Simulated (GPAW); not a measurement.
An input for GPAW 26.7.0 (CaO (Fm-3m)):

```python
import json
import numpy as np
from gpaw.mpi import world
from gpaw.response.g0w0 import G0W0

gw = G0W0('full.gpw',
    filename='gw',
    kpts=[0, 12],
    bands=(6, 10),
    ecut=150,
    nbands=116,
    integrate_gamma='WS',
    ppa=True)
gw.calculate()
res = {mode: {k: v for k, v in r.items() if k != 'sigma_eskwn'}
       for mode, r in gw.all_results.items()}

if world.rank == 0:
    with open('result.json', 'w') as f:
        json.dump(res, f, default=lambda x: x.tolist())
```

```sh
mpirun -n 4 gpaw python run.py
```

The stored states that it reads are on a 6×6×6 mesh. It takes space group Fm-3m (No. 225, cubic). The conventional cell has a = 4.813 Å, b = 4.813 Å, c = 4.813 Å, α = 90.00°, β = 90.00°, γ = 90.00°. Nearest to Ca lie 6 O at 2.41 Å. Nearest to O lie 6 Ca at 2.41 Å. Farther neighbours and most contacts between anions are not listed.

Q: How long will it take on 4 MPI ranks of Arm Neoverse V1, shared host, and how much memory?

It took 62 s; on shared hardware allow 31 s to 2.1 min. Peak host memory was 1.1 GiB.

The screening grows as filled bands × empty bands × pairs of k points, times the square of the screening basis for the matrix.

[Paths, hosts, dates, memory and timing lines, banners, echoed tables and standing remarks are left out of the program output.]

[Logs are printed without paths, hosts, clocks, repeated set-up lines and the standing remarks that a program may print on its own settings, such as how far it seeks lower states.]

[Runs of the session that timed out or met a known fault of the program may be left out.]

[Hosts, paths, dates, database ids (printed as entryN), source tags and the programs' standing remarks are cut or masked in the printed files.]
